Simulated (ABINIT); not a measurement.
**KMgF3 (Pm-3m): G0W0 in ABINIT against the bands in the screening**

Aim: move the bands in the screening of a G0W0 run on KMgF3 (Pm-3m) over a wide range.

Method: PBE and many-body steps on it, plane waves, in ABINIT 10.8.3.

## (1) Set-up

Symmetry: Pm-3m, No. 221, cubic system. Conventional cell: a = 3.986 Å, b = 3.986 Å, c = 3.986 Å, α = 90.00°, β = 90.00°, γ = 90.00°. K has 12 F at 2.82 Å nearest. Nearest to Mg lie 6 F at 1.99 Å. F has 2 Mg at 1.99 Å and 4 K at 2.82 Å nearest. Farther neighbours and most contacts between anions are not listed.

The cell and positions come from the Crystallography Open Database and are kept as given unless a step says otherwise.

## (2) Screening, 2×2×2 mesh, 28 bands, screening to 106.1 eV

This step: ABINIT 10.8.3; RPA screening on PBE, plane waves, norm-conserving pseudopotentials.

The RPA dielectric matrix is built and inverted for each q.

File run.abi:

```
acell 3*1.0 Angstrom
rprim 
  3.985900000000 0.000000000000 0.000000000000
  0.000000000000 3.985900000000 0.000000000000
  0.000000000000 0.000000000000 3.985900000000
ntypat 3
znucl 19 12 9
natom 5
typat 1 2 3 3 3
xred 
  0.500000000000 0.500000000000 0.500000000000
  0.000000000000 0.000000000000 0.000000000000
  0.500000000000 0.000000000000 0.000000000000
  0.000000000000 0.500000000000 0.000000000000
  0.000000000000 0.000000000000 0.500000000000
pp_dirpath "pseudos"
pseudos "K.upf, Mg.upf, F.upf"
ecut 38
ngkpt 2 2 2
nshiftk 1
shiftk 0 0 0
kptopt 1
chksymbreak 0
istwfk *1
occopt 1
irdwfk 1
optdriver 3
nband 28
ecuteps 3.9
inclvkb 2
awtr 1
symchi 1
indata_prefix "in"
outdata_prefix "out"
tmpdata_prefix "tmp"
```

Launch:

```sh
$ OMP_NUM_THREADS=1 mpirun -n 4 abinit run.abi > log
```

Log:

```text
.Version 10.8.3 of ABINIT. v10.8.2 released Aug 2026.

 Symmetries : space group Pm -3 m (#221); Bravais cP (primitive cubic)
[... echo of the input left out ...]
== DATASET  1 ==================================================================
-   mpi_nproc: 4, omp_nthreads: 1 (-1 if OMP is not activated)

--- !DatasetInfo
iteration_state: {dtset: 1, }
dimensions: {natom: 5, nkpt: 4, mband: 28, nsppol: 1, nspinor: 1, nspden: 1, mpw: 4801, }
cutoff_energies: {ecut:  38.0, pawecutdg:  -1.0, }
electrons: {nelect:   4.00000000E+01, charge:   0.00000000E+00, occopt:   1.00000000E+00, tsmear:   1.00000000E-02, }

 SCREENING: Calculation of the susceptibility and dielectric matrices

 Based on a program developped by R.W. Godby, V. Olevano, G. Onida, and L. Reining.
 Incorporated in ABINIT by V. Olevano, G.-M. Rignanese, and M. Torrent.
.Using double precision arithmetic ; gwpc =  8

[... cell and pseudopotentials left out ...]
--------------------------------------------------------------------------------

 ==== K-mesh for the wavefunctions ====
 Number of points in the irreducible wedge :     4
[... list of points left out ...]
 Together with 48 symmetry operations and time-reversal symmetry
 yields     8 points in the full Brillouin Zone.

 ==== Q-mesh for the screening function ====
 Number of points in the irreducible wedge :     4
[... list of points left out ...]
 Together with 48 symmetry operations and time-reversal symmetry
 yields     8 points in the full Brillouin Zone.

 setmesh: FFT mesh size selected  =    27x   27x   27
          total number of points  =        19683

 vcoul_init : cutoff-mode = AUXILIARY_FUNCTION
 q-points for optical limit:   1
     1)      0.000010    0.000020    0.000030

- screening: taking advantage of time-reversal symmetry
- Maximum band index for partially occupied states nbvw = 20
- Remaining bands to be divided among processors   nbcw = 8
- Number of bands treated by each node ~2

 Number of electrons calculated from density =   40.0000; Expected =   40.0000
 average of density, n =  0.093602
 r_s =    1.3663
 omega_plasma =   29.5119 [eV]

 calculating chi0 at frequencies [eV] :
  1    0.000000E+00    0.000000E+00
  2    0.000000E+00    2.951194E+01

--------------------------------------------------------------------------------
  q-point number  1        q = ( 0.000000, 0.000000, 0.000000) [r.l.u.]
--------------------------------------------------------------------------------
[... chi0 elements left out ...]
 For q-point:  0.000010 0.000020 0.000030
  dielectric constant =   1.6823
  dielectric constant without local fields =   1.7643

  Average fulfillment of the sum rule on Im[epsilon] for q-point    1 :      8.06  [%]
[... wings left out ...]
  q-point number  2        q = ( 0.500000, 0.000000, 0.000000) [r.l.u.]
--------------------------------------------------------------------------------
[... chi0 elements left out ...]
  Average fulfillment of the sum rule on Im[epsilon] for q-point    2 :     13.29  [%]

 [... 2 further q-points ...]
```

It took 3.9 s on 4 MPI ranks of Arm Neoverse V1, shared host; peak memory 0.46 GiB; 15 s of CPU time.

This step gave:

```
ε∞ with local fields, on this mesh, along the program's q direction : 1.682
the same without local fields                                       : 1.764
plasma frequency                                                    : 29.51 eV
plane waves in the screening matrix                                 : 171
```

Local fields lower ε∞ by 5 %. On a Γ-centred mesh this coarse the value itself is usually too large, while a short band sum pulls it down.

## (3) 28 bands

The self-energy is evaluated for the states that the input lists, and the levels follow from it, in one-shot runs by the linearised quasiparticle equation.

This step: G0W0 on PBE, plane waves, norm-conserving pseudopotentials.

Edit run.abi of step 2 so:

```diff
@@ -26,8 +26,17 @@
 irdwfk 1
-optdriver 3
-nband 28
+optdriver 4
+nband 46
+gwcalctyp 0
+ecutsigx 38
+symsigma 1
+nkptgw 2
+kptgw 
+  0.5000000000 0.5000000000 0.5000000000
+  0.0000000000 0.0000000000 0.0000000000
+bdgw 
+  18 23
+  18 23
 ecuteps 3.9
-inclvkb 2
-awtr 1
-symchi 1
+irdscr 1
+ppmodel 1
 indata_prefix "in"
```

Log:

```text
.Version 10.8.3 of ABINIT. v10.8.2 released Aug 2026.

 Symmetries : space group Pm -3 m (#221); Bravais cP (primitive cubic)
[... echo of the input left out ...]
== DATASET  1 ==================================================================
-   mpi_nproc: 4, omp_nthreads: 1 (-1 if OMP is not activated)

--- !DatasetInfo
iteration_state: {dtset: 1, }
dimensions: {natom: 5, nkpt: 4, mband: 46, nsppol: 1, nspinor: 1, nspden: 1, mpw: 4801, }
cutoff_energies: {ecut:  38.0, pawecutdg:  -1.0, }
electrons: {nelect:   4.00000000E+01, charge:   0.00000000E+00, occopt:   1.00000000E+00, tsmear:   1.00000000E-02, }

 SIGMA: Calculation of the GW corrections

 Based on a program developped by R.W. Godby, V. Olevano, G. Onida, and L. Reining.
 Incorporated in ABINIT by V. Olevano, G.-M. Rignanese, and M. Torrent.
.Using double precision arithmetic ; gwpc =  8

[... cell and pseudopotentials left out ...]
--------------------------------------------------------------------------------

 ==== K-mesh for the wavefunctions ====
 Number of points in the irreducible wedge :     4
[... list of points left out ...]
 Together with 48 symmetry operations and time-reversal symmetry
 yields     8 points in the full Brillouin Zone.

 ==== Q-mesh for screening function ====
 Number of points in the irreducible wedge :     4
[... list of points left out ...]
 Together with 48 symmetry operations and time-reversal symmetry
 yields     8 points in the full Brillouin Zone.

 vcoul_init : cutoff-mode = AUXILIARY_FUNCTION
 q-points for optical limit:   1
     1)      0.000010    0.000020    0.000030
 setmesh: FFT mesh size selected  =    45x   45x   45
          total number of points  =        91125

 Number of electrons calculated from density =   40.0000; Expected =   40.0000
 average of density, n =  0.093602
 r_s =    1.3663
 omega_plasma =   29.5119 [eV]

 === KS Band Gaps ===
  >>>> For spin  1
   Minimum direct gap =   7.6793 [eV], located at k-point      :   0.0000  0.0000  0.0000
   Fundamental gap    =   7.3534 [eV], Top of valence bands at :   0.5000  0.5000  0.5000
                                       Bottom of conduction at :   0.0000  0.0000  0.0000
 SIGMA fundamental parameters:
 PLASMON POLE MODEL  1
 number of plane-waves for SigmaX                 4801
 number of plane-waves for SigmaC and W            171
 number of plane-waves for wavefunctions          4801
 number of bands                                    46
 number of independent spin polarizations            1
 number of spinorial components                      1
 number of k-points in IBZ                           4
 number of q-points in IBZ                           4
 number of symmetry operations                      48
 number of k-points in BZ                            8
 number of q-points in BZ                            8
 number of frequencies for dSigma/dE                 9
 frequency step for dSigma/dE [eV]                0.25
 number of omega for Sigma on real axis              0
 max omega for Sigma on real axis  [eV]           0.00
 zcut for avoiding poles [eV]                     0.10

 EPSILON^-1 parameters (SCR file):
 dimension of the eps^-1 matrix on file            171
 dimension of the eps^-1 matrix used               171
 number of plane-waves for wavefunctions          4801
 number of bands                                    28
 number of q-points in IBZ                           4
 number of frequencies                               2
 number of real frequencies                          1
 number of imag frequencies                          1

 matrix elements of self-energy operator (all in [eV])

 Perturbative Calculation

--- !SelfEnergy_ee
iteration_state: {dtset: 1, }
kpoint     : [   0.500,    0.500,    0.500, ]
spin       : 1
KS_gap     :   10.483
QP_gap     :   16.946
Delta_QP_KS:    6.463
data: !SigmaeeData |
     Band     E0 <VxcDFT>   SigX SigC(E0)      Z dSigC/dE  Sig(E)    E-E0       E
       18   0.825 -22.989 -30.354   3.996   0.822  -0.217 -25.757  -2.768  -1.943
       19   0.825 -22.989 -30.354   3.996   0.822  -0.217 -25.757  -2.768  -1.943
       20   0.825 -22.989 -30.354   3.996   0.822  -0.217 -25.757  -2.768  -1.943
       21  11.308 -11.314  -5.632  -1.623   0.910  -0.098  -7.619   3.695  15.004
       22  11.308 -11.314  -5.632  -1.623   0.910  -0.098  -7.619   3.695  15.004
       23  11.308 -11.314  -5.632  -1.623   0.910  -0.098  -7.619   3.695  15.004

--- !SelfEnergy_ee
iteration_state: {dtset: 1, }
kpoint     : [   0.000,    0.000,    0.000, ]
spin       : 1
KS_gap     :    7.679
QP_gap     :   13.210
Delta_QP_KS:    5.530
data: !SigmaeeData |
     Band     E0 <VxcDFT>   SigX SigC(E0)      Z dSigC/dE  Sig(E)    E-E0       E
[...]
21   8.179 -10.716  -6.020  -1.700   0.912  -0.096  -7.983   2.733  10.912
       22  10.942 -10.106  -4.678  -1.641   0.911  -0.098  -6.656   3.450  14.392
       23  10.942 -10.106  -4.678  -1.641   0.911  -0.098  -6.656   3.450  14.392

== END DATASET(S) ==============================================================
================================================================================

 -outvars: echo values of variables after computation  --------
           etotal      0.0000000000E+00
            nband          46
             nkpt           4
          spgroup         221
 [... the other variables as echoed above ...]

 Calculation completed.
```

Run time: 4.5 s. Hardware: 4 MPI ranks; peak memory 0.61 GiB.

Numbers from this step:

```yaml
g0w0_gap_on_the_points_computed: 12.86 eV
starting_gap_on_the_mesh: 7.353 eV
k_of_the_valence_top: 0.5, 0.5, 0.5
k_of_the_conduction_bottom: 0, 0, 0
z_at_the_valence_top: 0.822
z_at_the_conduction_bottom: 0.912
least_direct_g0w0_gap_on_the_computed_points: 13.21 eV
```

The gap on the mesh goes from 7.35 eV to 12.86 eV, a correction of +5.50 eV.

## (4) Screening, 2×2×2 mesh, 46 bands, screening to 106.1 eV

This step: RPA screening on PBE, plane waves, norm-conserving pseudopotentials.

Edit run.abi of step 3 so:

```diff
@@ -26,17 +26,8 @@
 irdwfk 1
-optdriver 4
+optdriver 3
 nband 46
-gwcalctyp 0
-ecutsigx 38
-symsigma 1
-nkptgw 2
-kptgw 
-  0.5000000000 0.5000000000 0.5000000000
-  0.0000000000 0.0000000000 0.0000000000
-bdgw 
-  18 23
-  18 23
 ecuteps 3.9
-irdscr 1
-ppmodel 1
+inclvkb 2
+awtr 1
+symchi 1
 indata_prefix "in"
```

Log:

```text
.Version 10.8.3 of ABINIT. v10.8.2 released Aug 2026.

 Symmetries : space group Pm -3 m (#221); Bravais cP (primitive cubic)
[... echo of the input left out ...]
== DATASET  1 ==================================================================
-   mpi_nproc: 4, omp_nthreads: 1 (-1 if OMP is not activated)

--- !DatasetInfo
iteration_state: {dtset: 1, }
dimensions: {natom: 5, nkpt: 4, mband: 46, nsppol: 1, nspinor: 1, nspden: 1, mpw: 4801, }
cutoff_energies: {ecut:  38.0, pawecutdg:  -1.0, }
electrons: {nelect:   4.00000000E+01, charge:   0.00000000E+00, occopt:   1.00000000E+00, tsmear:   1.00000000E-02, }

 SCREENING: Calculation of the susceptibility and dielectric matrices

 Based on a program developped by R.W. Godby, V. Olevano, G. Onida, and L. Reining.
 Incorporated in ABINIT by V. Olevano, G.-M. Rignanese, and M. Torrent.
.Using double precision arithmetic ; gwpc =  8

[... cell and pseudopotentials left out ...]
--------------------------------------------------------------------------------

 ==== K-mesh for the wavefunctions ====
 Number of points in the irreducible wedge :     4
[... list of points left out ...]
 Together with 48 symmetry operations and time-reversal symmetry
 yields     8 points in the full Brillouin Zone.

 ==== Q-mesh for the screening function ====
 Number of points in the irreducible wedge :     4
[... list of points left out ...]
 Together with 48 symmetry operations and time-reversal symmetry
 yields     8 points in the full Brillouin Zone.

 setmesh: FFT mesh size selected  =    27x   27x   27
          total number of points  =        19683

 vcoul_init : cutoff-mode = AUXILIARY_FUNCTION
 q-points for optical limit:   1
     1)      0.000010    0.000020    0.000030

- screening: taking advantage of time-reversal symmetry
- Maximum band index for partially occupied states nbvw = 20
- Remaining bands to be divided among processors   nbcw = 26
- Number of bands treated by each node ~6

 Number of electrons calculated from density =   40.0000; Expected =   40.0000
 average of density, n =  0.093602
 r_s =    1.3663
 omega_plasma =   29.5119 [eV]

 calculating chi0 at frequencies [eV] :
  1    0.000000E+00    0.000000E+00
  2    0.000000E+00    2.951194E+01

--------------------------------------------------------------------------------
  q-point number  1        q = ( 0.000000, 0.000000, 0.000000) [r.l.u.]
--------------------------------------------------------------------------------
[... chi0 elements left out ...]
 For q-point:  0.000010 0.000020 0.000030
  dielectric constant =   1.9779
  dielectric constant without local fields =   2.0999

  Average fulfillment of the sum rule on Im[epsilon] for q-point    1 :     21.73  [%]
[... wings left out ...]
  q-point number  2        q = ( 0.500000, 0.000000, 0.000000) [r.l.u.]
--------------------------------------------------------------------------------
[... chi0 elements left out ...]
  Average fulfillment of the sum rule on Im[epsilon] for q-point    2 :     29.78  [%]

 [... 2 further q-points ...]
```

It took 5.5 s on 4 MPI ranks; peak memory 0.47 GiB; 21 s of CPU time.

Numbers from this step:

```yaml
eps_infinity_with_local_fields_on_this_mesh_along_the_program_s_q_direction: 1.978
the_same_without_local_fields: 2.100
plasma_frequency: 29.51 eV
plane_waves_in_the_screening_matrix: 171
```

(Part 1 of 2 ends here.)

[Paths, hosts, dates, memory and timing lines, banners, echoed tables and standing remarks are left out of the program output.]

[Logs are printed without paths, hosts, clocks, repeated set-up lines and the standing remarks that a program may print on its own settings, such as how far it seeks lower states.]

[Runs of the session that timed out or met a known fault of the program may be left out.]

[Hosts, paths, dates, database ids (printed as entryN), source tags and the programs' standing remarks are cut or masked in the printed files.]

[G0W0 gaps are taken among the corrected bands and points alone; a level outside them can change the order at an edge.]

[Where the unnamed code stands beside ABINIT at settings called matched, ABINIT's density can come from a denser mesh and the files from another edition; pairs whose starting gaps differed by over 0.03 eV were left out, so agreement reads better than it is.]
